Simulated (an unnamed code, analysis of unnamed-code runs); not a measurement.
**Charge state 0 of Ca_Al-Bi_N in AlN (P6_3mc)**

One charge state (0) of a complex in AlN (P6_3mc), run in a cell of 72 host atoms with 1 Ca put on a site of the host and 1 Bi put on a site of the host.

Calculated with the unnamed code; plane-wave PAW DFT, PBE; relaxation and single points of a defect supercell.

## (1) The structure

The cell holds 72 atoms: 35 Al, 35 N, 1 Bi and 1 Ca. Cell: a = 9.389 Å, b = 9.389 Å, c = 10.035 Å, α = 90.0°, β = 90.0°, γ = 120.0°. It derives from AlN (space group P6_3mc). Nearest the centre at fractional (0.333, 0.500, 0.470): Bi11 at 0.95 Å, Ca34 at 0.95 Å, Al9 at 2.39 Å, N40 at 2.39 Å, Al2 at 2.41 Å, N43 at 2.41 Å, N35 at 2.41 Å, Al10 at 2.41 Å.

As a file:

```xyz
72
Lattice="9.3893 0.0000 0.0000 -4.6946 8.1313 0.0000 0.0000 0.0000 10.0348" Properties=species:S:1:pos:R:3 pbc="T T T"
Al    1.5649    0.9035    2.5049
Al    0.0000    1.8070    5.0136
N     1.5649    0.9035    4.4192
N     0.0000    1.8070    1.9104
Al    1.5649    0.9035    7.5223
Al    0.0000    1.8070   10.0310
N     1.5649    0.9035    9.4366
N     0.0000    1.8070    6.9279
Al    0.0000    3.6139    2.5049
Al   -1.5649    4.5174    5.0136
Bi    0.0000    3.6139    4.4192
N    -1.5649    4.5174    1.9104
Al    0.0000    3.6139    7.5223
Al   -1.5649    4.5174   10.0310
N     0.0000    3.6139    9.4366
N    -1.5649    4.5174    6.9279
Al   -1.5649    6.3244    2.5049
Al   -3.1298    7.2279    5.0136
N    -1.5649    6.3244    4.4192
N    -3.1298    7.2279    1.9104
Al   -1.5649    6.3244    7.5223
Al   -3.1298    7.2279   10.0310
N    -1.5649    6.3244    9.4366
N    -3.1298    7.2279    6.9279
Al    4.6946    0.9035    2.5049
Al    3.1298    1.8070    5.0136
N     4.6946    0.9035    4.4192
N     3.1298    1.8070    1.9104
Al    4.6946    0.9035    7.5223
Al    3.1298    1.8070   10.0310
N     4.6946    0.9035    9.4366
N     3.1298    1.8070    6.9279
Al    3.1298    3.6139    2.5049
Ca    1.5649    4.5174    5.0136
N     3.1298    3.6139    4.4192
N     1.5649    4.5174    1.9104
Al    3.1298    3.6139    7.5223
Al    1.5649    4.5174   10.0310
N     3.1298    3.6139    9.4366
N     1.5649    4.5174    6.9279
Al    1.5649    6.3244    2.5049
Al    0.0000    7.2279    5.0136
N     1.5649    6.3244    4.4192
N     0.0000    7.2279    1.9104
Al    1.5649    6.3244    7.5223
Al    0.0000    7.2279   10.0310
N     1.5649    6.3244    9.4366
N     0.0000    7.2279    6.9279
Al    7.8244    0.9035    2.5049
Al    6.2595    1.8070    5.0136
N     7.8244    0.9035    4.4192
N     6.2595    1.8070    1.9104
Al    7.8244    0.9035    7.5223
Al    6.2595    1.8070   10.0310
N     7.8244    0.9035    9.4366
N     6.2595    1.8070    6.9279
Al    6.2595    3.6139    2.5049
Al    4.6946    4.5174    5.0136
N     6.2595    3.6139    4.4192
N     4.6946    4.5174    1.9104
Al    6.2595    3.6139    7.5223
Al    4.6946    4.5174   10.0310
N     6.2595    3.6139    9.4366
N     4.6946    4.5174    6.9279
Al    4.6946    6.3244    2.5049
Al    3.1298    7.2279    5.0136
N     4.6946    6.3244    4.4192
N     3.1298    7.2279    1.9104
Al    4.6946    6.3244    7.5223
Al    3.1298    7.2279   10.0310
N     4.6946    6.3244    9.4366
N     3.1298    7.2279    6.9279
```

Screening for the image-charge correction: ε∞ = (4.49, 4.49, 4.72), ε0 = (8.15, 8.15, 9.65), computed on the host (DFPT, PBEsol, on the r2SCAN cell), and a cell off the functional's own equilibrium shifts the ionic part.

The cell's shortest repeat is 9.4 Å.

The run is spin-polarised, with the moment locked to 1 μB.

## (2) Geometry, PBE

Random displacements of about 0.05 Å break the site symmetry at the start, so that the relaxation can reach a distorted minimum if there is one. Forces are taken at the zone centre alone. The electron count is odd, so at least one spin is unpaired; this run locks the moment at 1 μB.

q0_M1.relax_smeared/input.yaml

```yaml
crystal:
  lattice:
    - [3.12975696, 3.0e-08, 0.0]
    - [-1.5648785, 2.71044902, 0.0]
    - [0.0, 0.0, 5.0174033]
  atoms:
    - { symbol: Al, position: [0.66666667, 0.33333333, 0.49923537] }
    - { symbol: Al, position: [0.33333333, 0.66666667, 0.99923537] }
    - { symbol: "N", position: [0.66666667, 0.33333333, 0.88076463] }
    - { symbol: "N", position: [0.33333333, 0.66666667, 0.38076463] }
  supercell: [3, 3, 2]
  defects:
    - { substitution: { at: 33, symbol: Ca } }
    - { substitution: { at: 10, symbol: Bi } }
basis:
  ecutwfc: 420
  xc_grid: 2
hamiltonian:
  xc: pbe
  pseudopotentials: { kind: paw, paw: { folder: soft_1 } }
kpoints:
  mp_grid: { grid: [1, 1, 1] }
magnetization:
  spin_polarized: true
  initial_magnetization: 1
  spin_locking: { lock_magnetization: hard }
scf:
  occupations: { method: fermi_dirac, width: 0.01 }
  max_iter: 80
output:
  forces: true
  charged_corrections:
    epsilon: [4.49, 4.49, 4.72]
    static_epsilon: [8.15, 8.15, 9.65]
    defect_position: [0.333333, 0.5, 0.47]
relax:
  f_tol: 0.01
  max_steps: 80
  random_displacement: { amplitude: 0.05, seed: 9304 }
checkpoint:
  write: "../q0_M1.relax_smeared.run"
  compress: false
  write_wavefunctions: true
  write_every: 100000
```

Run with:

```sh
$ dft run input.yaml --threads 4 --pin off --max-ram 7536MiB --backend cpu --events-out ev --progress --plain --runs-dir out
```

Numbers of over 12 decimals in the logs are rounded to 6 here.

Log:

```text
[... repeated set-up lines and file paths are left out, and long positions are rounded to six places ...]
Engine: dft, aarch64-unknown-linux-gnu
Pseudopotentials: kind: paw
Pseudopotential: Al, paw, valence charge 3, recommended cutoff 420 eV (normal), soft_1/Al.paw
Pseudopotential: N, paw, valence charge 5, recommended cutoff 420 eV (normal), soft_1/N.paw
Pseudopotential: Bi, paw, valence charge 15, recommended cutoff 420 eV (normal), soft_1/Bi.paw
Pseudopotential: Ca, paw, valence charge 10, recommended cutoff 420 eV (normal), soft_1/Ca.paw
Functional definition: PBE
  parameter kappa = 0.804
  parameter beta = 0.066725
  exchange = pbe_x(kappa = kappa, mu = beta*pi^2/3)
  correlation = pbe_c(beta = beta)
Crystal: 72 atoms, lattice volume = 766.132 Å³
Basis set: ecut = 420 eV, 14913 PW (Γ), exchange–correlation on 128×128×144 points (8 copies of the dense FFT grid, shifted against one another)
Bands: 225, of which v1, the nominal top of the filled ones, is band 153 counted from 1 (152 counted from 0)
Symmetry: 1 space group operations
k-points: 1
Non-local potential: Al, projectors of the file, l = 0: 2, l = 1: 2, l = 2: 1
Non-local potential: N, projectors of the file, l = 0: 2, l = 1: 2, l = 2: 1
Non-local potential: Bi, projectors of the file, l = 0: 2, l = 1: 2, l = 2: 2, l = 3: 1
Non-local potential: Ca, projectors of the file, l = 0: 3, l = 1: 2, l = 2: 2
PAW form: soft (Blöchl's): semilocal exchange-correlation on the pseudo side does not see the compensation charge
PAW one-centre angular grid: Al, 110 points (default); XC on 64 Gauss nodes
PAW one-centre angular grid: N, 110 points (default); XC on 64 Gauss nodes
PAW one-centre angular grid: Bi, 590 points (default); XC on 64 Gauss nodes
PAW one-centre angular grid: Ca, 110 points (default); XC on 64 Gauss nodes
Initial density: superposition of atomic densities (chi_scale 0.1, normalization cell, long waves kept (reshape's long-wave potential 0.51 eV rms))
Starting moments: Σ|m| = 1 μB on 72 of 72 sites
Initial wavefunctions: pseudopotential atomic-orbital guess
Functional: x = pbe(κ = 0.804, μ = 0.219515), c = pbe(β = 0.066725)
SCF iter   1: F=—  HF=-46590.298283 eV  |F-HF|=—  |Δ(HF+E_count)|=         —  Δρ=6.82e-2 (↑6.82e-2 ↓6.72e-2)  dr2=2.24e2  dr2_m=8.31e-2  M=1.000 μB ∫|m|=1.010 μB  β_m=0.30  ethr=3.10e-3  ⟨swp⟩=10.0  Hψ=3078  notcnv=0  defer=49
preconditioner: auto → Resta (q_TF=auto, 2.340 Å⁻¹)  ε∞=3.9  [insulator: Δε(μ)=0.039 eV  Ē_g=13.380 eV  σ=0.010 eV  W_gap=0.75  n_scr=162 (ndim 8)  ℏωp=22.7 eV  f_vac=0.000  D(μ)=21.84/eV (n_scr^D=144)  ε∞_Penn≈3.9]
spin=Collinear: Resta preconditioning applied to the charge; magnetization (m = ρ↑ − ρ↓) channel mixes plain (no charge-response kernel on spin).
SCF iter   2: F=—  HF=-46542.923459 eV  |F-HF|=—  |Δ(HF+E_count)|=    4.74e1  Δρ=3.45e-2 (↑3.45e-2 ↓3.44e-2)  dr2=5.55e1  dr2_m=6.91e-2  M=1.000 μB ∫|m|=1.047 μB  β_m=0.44  ethr=3.10e-3  ⟨swp⟩=4.0  Hψ=856  notcnv=0  defer=132
SCF iter   3: F=—  HF=-46528.315845 eV  |F-HF|=—  |Δ(HF+E_count)|=    1.46e1  Δρ=1.49e-2 (↑1.49e-2 ↓1.48e-2)  dr2=5.06e0  dr2_m=9.06e-3  M=1.000 μB ∫|m|=1.077 μB  β_m=0.56  ethr=3.10e-3  ⟨swp⟩=3.5  Hψ=836  notcnv=0  defer=132
SCF iter   4: F=—  HF=-46527.570371 eV  |F-HF|=—  |Δ(HF+E_count)|=   7.45e-1  Δρ=5.67e-3 (↑5.66e-3 ↓5.67e-3)  dr2=8.80e-1  dr2_m=2.07e-3  M=1.000 μB ∫|m|=1.066 μB  β_m=0.59  ethr=1.66e-3  ⟨swp⟩=3.5  Hψ=556  notcnv=0  defer=132
SCF iter   5: F=—  HF=-46527.546448 eV  |F-HF|=—  |Δ(HF+E_count)|=   2.39e-2  Δρ=1.46e-3 (↑1.38e-3 ↓1.46e-3)  dr2=9.37e-2  dr2_m=3.06e-4  M=1.000 μB ∫|m|=1.074 μB  β_m=0.68  ethr=2.89e-4  ⟨swp⟩=2.5  Hψ=647  notcnv=0  defer=136
SCF iter   6: F=—  HF=-46527.549518 eV  |F-HF|=—  |Δ(HF+E_count)|=   3.07e-3  Δρ=7.44e-4 (↑6.77e-4 ↓7.44e-4)  dr2=1.60e-2  dr2_m=1.12e-4  M=1.000 μB ∫|m|=1.076 μB  β_m=0.67  ethr=3.07e-5  ⟨swp⟩=3.5  Hψ=632  notcnv=0  defer=136
SCF iter   7: F=—  HF=-46527.550965 eV  |F-HF|=—  |Δ(HF+E_count)|=   1.45e-3  Δρ=2.28e-4 (↑1.90e-4 ↓2.28e-4)  dr2=1.20e-3  dr2_m=2.68e-5  M=1.000 μB ∫|m|=1.076 μB  β_m=0.77  ethr=5.24e-6  ⟨swp⟩=2.5  Hψ=548  notcnv=0  defer=136
SCF iter   8: F=—  HF=-46527.552610 eV  |F-HF|=—  |Δ(HF+E_count)|=   1.64e-3  Δρ=8.54e-5 (↑8.54e-5 ↓8.09e-5)  dr2=1.92e-4  dr2_m=1.88e-6  M=1.000 μB ∫|m|=1.075 μB  β_m=0.75  ethr=3.92e-7  ⟨swp⟩=2.0  Hψ=682  notcnv=0  defer=136
SCF iter   9: F=—  HF=-46527.552648 eV  |F-HF|=—  |Δ(HF+E_count)|=   3.80e-5  Δρ=2.80e-5 (↑2.58e-5 ↓2.80e-5)  dr2=2.36e-5  dr2_m=1.37e-7  M=1.000 μB ∫|m|=1.075 μB  β_m=0.75  ethr=6.29e-8  ⟨swp⟩=2.0  Hψ=607  notcnv=0  defer=136
SCF iter  10: F=—  HF=-46527.552650 eV  |F-HF|=—  |Δ(HF+E_count)|=   2.30e-6  Δρ=7.96e-6 (↑7.68e-6 ↓7.96e-6)  dr2=1.75e-6  dr2_m=9.32e-9  M=1.000 μB ∫|m|=1.075 μB  β_m=0.77  ethr=8.20e-10  ⟨swp⟩=2.0  Hψ=1370  notcnv=0
SCF iter  11: F=-46527.552650 eV  HF=-46527.552650 eV  |F-HF|=3.66e-7  |Δ(HF+E_count)|=   4.46e-7  Δρ=4.52e-6 (↑4.35e-6 ↓4.52e-6)  dr2=5.78e-7  dr2_m=2.02e-9  M=1.000 μB ∫|m|=1.075 μB  ethr=5.75e-10  ⟨swp⟩=3.0  Hψ=1021  notcnv=0
SCF 1 converged in 11 iterations: F = -46527.552650 eV  dr2 = 5.78e-7
  greatest PAW one-centre occupation: 0.997 electrons in one spin orbital (limit 2), on the Ca atom at site 33 (counted from 0), in its partial waves of l = 1
relax step   1: F+E_penalty+E_count = -46527.55264991 eV  Δ(F+E_penalty+E_count) = +0.000e0 eV  max|allowed force component| = 2.147e1 eV/Å  Δτ_max = 0.0000 Å  (11 SCF iters, dr2 threshold 2.50e-6 eV, accepted)
[... the SCF cycles and remarks between the steps are left out from here to the last step ...]
relax step   2: F+E_penalty+E_count = -46540.77397559 eV  Δ(F+E_penalty+E_count) = -1.322e1 eV  max|allowed force component| = 1.003e1 eV/Å  Δτ_max = 0.1950 Å  (6 SCF iters, dr2 threshold 1.00e-4 eV, accepted)
relax step   3: F+E_penalty+E_count = -46548.14726085 eV  Δ(F+E_penalty+E_count) = -7.373e0 eV  max|allowed force component| = 3.839e0 eV/Å  Δτ_max = 0.1948 Å  (6 SCF iters, dr2 threshold 1.00e-4 eV, accepted)
relax step   4: F+E_penalty+E_count = -46550.82914721 eV  Δ(F+E_penalty+E_count) = -2.682e0 eV  max|allowed force component| = 1.548e0 eV/Å  Δτ_max = 0.1954 Å  (6 SCF iters, dr2 threshold 1.00e-4 eV, accepted)
relax step   5: F+E_penalty+E_count = -46551.46134833 eV  Δ(F+E_penalty+E_count) = -6.322e-1 eV  max|allowed force component| = 7.215e-1 eV/Å  Δτ_max = 0.2000 Å  (6 SCF iters, dr2 threshold 1.00e-4 eV, accepted)
relax step   6: F+E_penalty+E_count = -46551.90724353 eV  Δ(F+E_penalty+E_count) = -4.459e-1 eV  max|allowed force component| = 4.008e-1 eV/Å  Δτ_max = 0.1949 Å  (7 SCF iters, dr2 threshold 8.47e-5 eV, accepted)
relax step   7: F+E_penalty+E_count = -46552.01586353 eV  Δ(F+E_penalty+E_count) = -1.086e-1 eV  max|allowed force component| = 8.501e-1 eV/Å  Δτ_max = 0.2000 Å  (7 SCF iters, dr2 threshold 3.49e-5 eV, accepted)
relax step   8: F+E_penalty+E_count = -46552.09132978 eV  Δ(F+E_penalty+E_count) = -7.547e-2 eV  max|allowed force component| = 1.264e-1 eV/Å  Δτ_max = 0.0683 Å  (5 SCF iters, dr2 threshold 1.00e-4 eV, accepted)
relax step   9: F+E_penalty+E_count = -46552.06661738 eV  Δ(F+E_penalty+E_count) = +2.471e-2 eV  max|allowed force component| = 6.000e-1 eV/Å  Δτ_max = 0.0979 Å  (8 SCF iters, dr2 threshold 9.99e-7 eV, rejected (line search))
relax step  10: F+E_penalty+E_count = -46552.10251867 eV  Δ(F+E_penalty+E_count) = -1.119e-2 eV  max|allowed force component| = 1.118e-1 eV/Å  Δτ_max = 0.0465 Å  (8 SCF iters, accepted)
relax step  11: F+E_penalty+E_count = -46552.10389103 eV  Δ(F+E_penalty+E_count) = -1.372e-3 eV  max|allowed force component| = 7.874e-2 eV/Å  Δτ_max = 0.0263 Å  (6 SCF iters, dr2 threshold 7.81e-7 eV, accepted)
relax step  12: F+E_penalty+E_count = -46552.10469305 eV  Δ(F+E_penalty+E_count) = -8.020e-4 eV  max|allowed force component| = 1.023e-2 eV/Å  Δτ_max = 0.0083 Å  (4 SCF iters, dr2 threshold 3.08e-6 eV, accepted)
relax step  13: F+E_penalty+E_count = -46552.10469380 eV  Δ(F+E_penalty+E_count) = -7.506e-7 eV  max|allowed force component| = 1.028e-2 eV/Å  Δτ_max = 0.0000 Å  (4 SCF iters, accepted)
SCF iter   1: F=—  HF=-46552.103929 eV  |F-HF|=—  |Δ(HF+E_count)|=         —  Δρ=3.35e-5 (↑3.35e-5 ↓3.32e-5)  dr2=5.14e-5  dr2_m=1.74e-7  M=1.000 μB ∫|m|=1.113 μB  β_m=0.30  ethr=3.84e-7  ⟨swp⟩=4.0  Hψ=966  notcnv=0  defer=134
SCF iter   2: F=—  HF=-46552.104719 eV  |F-HF|=—  |Δ(HF+E_count)|=   7.91e-4  Δρ=2.34e-5 (↑2.34e-5 ↓2.30e-5)  dr2=2.38e-5  dr2_m=9.49e-8  M=1.000 μB ∫|m|=1.113 μB  β_m=0.61  ethr=1.69e-8  ⟨swp⟩=1.0  Hψ=518  notcnv=0  defer=134
SCF iter   3: F=—  HF=-46552.104713 eV  |F-HF|=—  |Δ(HF+E_count)|=   6.65e-6  Δρ=5.27e-6 (↑4.96e-6 ↓5.27e-6)  dr2=7.11e-7  dr2_m=5.88e-9  M=1.000 μB ∫|m|=1.113 μB  β_m=0.63  ethr=7.80e-9  ⟨swp⟩=2.0  Hψ=619  notcnv=0  defer=134
iter 4 did not close the SCF: its close was put off for a magnetic moment that had not settled (scf_convergence_deferred on its scf_iter line)
SCF iter   4: F=-46552.104713 eV  HF=-46552.104713 eV  |F-HF|=2.69e-8  |Δ(HF+E_count)|=   9.10e-8  Δρ=2.00e-6 (↑2.00e-6 ↓1.82e-6)  dr2=9.34e-8  dr2_m=6.31e-10  M=1.000 μB ∫|m|=1.113 μB  β_m=0.68  ethr=3.28e-11  ⟨swp⟩=4.0  Hψ=1075  notcnv=0
SCF iter   5: F=-46552.104713 eV  HF=-46552.104713 eV  |F-HF|=9.82e-10  |Δ(HF+E_count)|=   2.34e-9  Δρ=4.98e-7 (↑4.40e-7 ↓4.98e-7)  dr2=6.24e-9  dr2_m=7.32e-11  M=1.000 μB ∫|m|=1.113 μB  ethr=3.06e-11  ⟨swp⟩=2.0  Hψ=1011  notcnv=0
SCF 14 converged in 5 iterations: F = -46552.104713 eV  dr2 = 6.24e-9
relax step  14: F+E_penalty+E_count = -46552.10471258 eV  Δ(F+E_penalty+E_count) = -1.877e-5 eV  max|allowed force component| = 5.378e-3 eV/Å  Δτ_max = 0.0011 Å  (5 SCF iters, accepted)
NSCF: frozen V_eff on 1 k-points
the band table was solved once a step of the walk had ended and its energy, with any forces and stress, was formed, with the checks that follow a solve (2164 applications of the Hamiltonian). They found nothing against the state; [...]
SCF converged after 5 iterations
Magnetization: 1.0000 μB (153.0000 up, 152.0000 down)
Absolute magnetization: 1.1173 μB (∫|ρ↑−ρ↓|, with the PAW one-centre terms)
Spin contamination: 0.0024 ħ² per cell (⟨S²⟩ above its minimum at these occupations)
Per-site moments (μB) at R_I (Å): [(2.1018071269634757e-5, 0.778066), (0.00598855, 0.765216), (-0.00127986, 0.755325), [... 69 left out ...]
Free energy (F): -46552.104713 eV
Harris-Foulkes:  -46552.104713 eV  (|F-HF|=9.82e-10)
Internal energy: -46552.104713 eV  (E = F + TS)
E sigma→0 (E₀):  -46552.104713 eV
Fermi energy:    9.784173 (↑ 10.522254, ↓ 9.784168) eV
--- Per-component energies (eV) ---
  E_band       = 444.283029
  E_kinetic    = 6036.540343
  E_local      = -9564.342371  (includes V_loc(G=0)·N_el)
  E_nonlocal   = 2057.235743
  E_hartree    = 3590.102473
  E_xc         = -3756.329826
  E_vxc        = -4048.408355  (∫ρ·V_xc dr)
  E_paw        = -32459.001696  (= ΣΔE_a)
  E_vpaw       = -1216.977816  (= ΣTr[D̂ρ^β])
  E_aug_tail   = 0.031299  (compensation charges beyond the density's cutoff)
  E_ewald      = -12456.340679
  E_smearing   = -0.000000  (= −TS)
  E_closure    = -0.000000  (closes the sum)
  Σ components = -46552.104713   (vs F -46552.104713, Δ=0.00e0)
--- Forces (eV/Å), atoms counted from 1 ---
  atom   1  Al    -0.00095913     0.00029633     0.00067688
  atom   2  Al     0.00141426     0.00533788     0.00023036
  [... 6 atoms left out ...]
  atom   9  Al     0.00114066     0.00062903     0.00477241
  atom  10  Al     0.00537815    -0.00149521     0.00016193
  atom  11  Bi    -0.00248106    -0.00114472     0.00028205
  [... 1 atom left out ...]
  atom  13  Al     0.00057678     0.00034149    -0.00457178
  [... 20 atoms left out ...]
  atom  34  Ca    -0.00103514    -0.00090173     0.00343936
  atom  35  N      0.00136411    -0.00131811    -0.00073495
  atom  36  N      0.00015741     0.00006983    -0.00515646
  [... 3 atoms left out ...]
  atom  40  N     -0.00001943     0.00001890     0.00194357
  [... 2 atoms left out ...]
  atom  43  N     -0.00048923     0.00196441    -0.00086157
  [... 29 atoms left out ...]
  max |Σ_I F_I| component: 2.72e-5 eV/Å
--- Band table (eV) ---
  k-point 0 ↑: bands = ["-29.9830", "-12.5310", "-12.3917", "-12.3684", [... 217 left out ...] "17.8202", "17.8365", "17.9141", "17.9759"]
  k-point 0 ↓: bands = ["-29.9324", "-12.3892", "-12.2804", "-12.2768", [... 217 left out ...] "17.8340", "17.8439", "17.9275", "17.9828"]
--- Relaxed structure (14 steps of the walk, 13 accepted, 0 SCFs on fresh bases) ---
  F+E_penalty+E_count = -46552.10471258 eV   max|allowed force component| = 5.378e-3 eV/Å
  atoms:
    - { symbol: Al, position: [0.217907, 0.109041, 0.249184] }
    - { symbol: Al, position: [0.104027, 0.192302, 0.518338] }
    [... 6 atoms left out ...]
    - { symbol: Al, position: [0.227653, 0.446521, 0.168654] }
    - { symbol: Al, position: [0.104029, 0.577112, 0.518337] }
    - { symbol: Bi, position: [0.268076, 0.466728, 0.420030] }
    [... 1 atom left out ...]
    - { symbol: Al, position: [0.215314, 0.440350, 0.754967] }
    [... 20 atoms left out ...]
    - { symbol: Ca, position: [0.556580, 0.610985, 0.554104] }
    - { symbol: N, position: [0.573808, 0.428154, 0.425724] }
    - { symbol: N, position: [0.460891, 0.563139, 0.163031] }
    [... 3 atoms left out ...]
    - { symbol: N, position: [0.444420, 0.554903, 0.759137] }
    [... 2 atoms left out ...]
    - { symbol: N, position: [0.573807, 0.811041, 0.425725] }
    [... 29 atoms left out ...]
```

Wall time 90 s (4 threads of Arm Neoverse V2, shared host); peak memory 1.3 GiB.

The steps of the relaxation:

```
step  energy less that of the first step (eV)  largest force component (eV/Å)
   1                                   0.0000                         21.4736
   2                                 -13.2213                         10.0309
   3                                 -20.5946                          3.8391
   4                                 -23.2765                          1.5481
   5                                 -23.9087                          0.7215
   6                                 -24.3546                          0.4008
   7                                 -24.4632                          0.8501
   8                                 -24.5387                          0.1264
   9                                 -24.5140                          0.6000
  10                                 -24.5499                          0.1118
  11                                 -24.5512                          0.0787
  12                                 -24.5520                          0.0102
  13                                 -24.5520                          0.0103
  14                                 -24.5521                          0.0054
```

Relaxation step 9 was tried and not accepted.

The atoms that moved most (Å, from the sites as typed, ahead of the random displacement, the mean shift of all atoms taken out):

```
atom      dx      dy      dz  length
Ca34   0.790   0.456   0.548   1.065
 Al9   0.039   0.022  -0.811   0.812
 N40   0.000   0.000   0.692   0.692
Bi11   0.324   0.187  -0.203   0.425
 Al2   0.072  -0.238   0.190   0.312
Al10  -0.170   0.181   0.190   0.312
 N35   0.245  -0.127  -0.145   0.312
 N43   0.013   0.276  -0.145   0.312
```

The largest force component ends at 0.0054 eV/Å, within the tolerance of 0.01 eV/Å. The energy fell by 24.55 eV, counted from the randomly displaced start.

Neighbours of the ideal centre at the end:

```
atom  distance (Å)
Bi11         0.730
Ca34         2.002
Al10         2.637
 Al2         2.645
 N43         2.689
 N35         2.697
Al13         3.016
 N40         3.039
```

[end of part 1 of 2]

[Logs are printed without paths, hosts, clocks, repeated set-up lines and the standing remarks that a program may print on its own settings, such as how far it seeks lower states.]

[Hosts, paths, dates, database ids (printed as entryN), source tags and the programs' standing remarks are cut or masked in the printed files.]

[A defect's name tells the site on which it was built; relaxed atoms can leave that site.]

[For some hosts the program warned that the k-mesh of the response run may be too coarse for force constants and the static dielectric constant; such warnings are not shown here.]
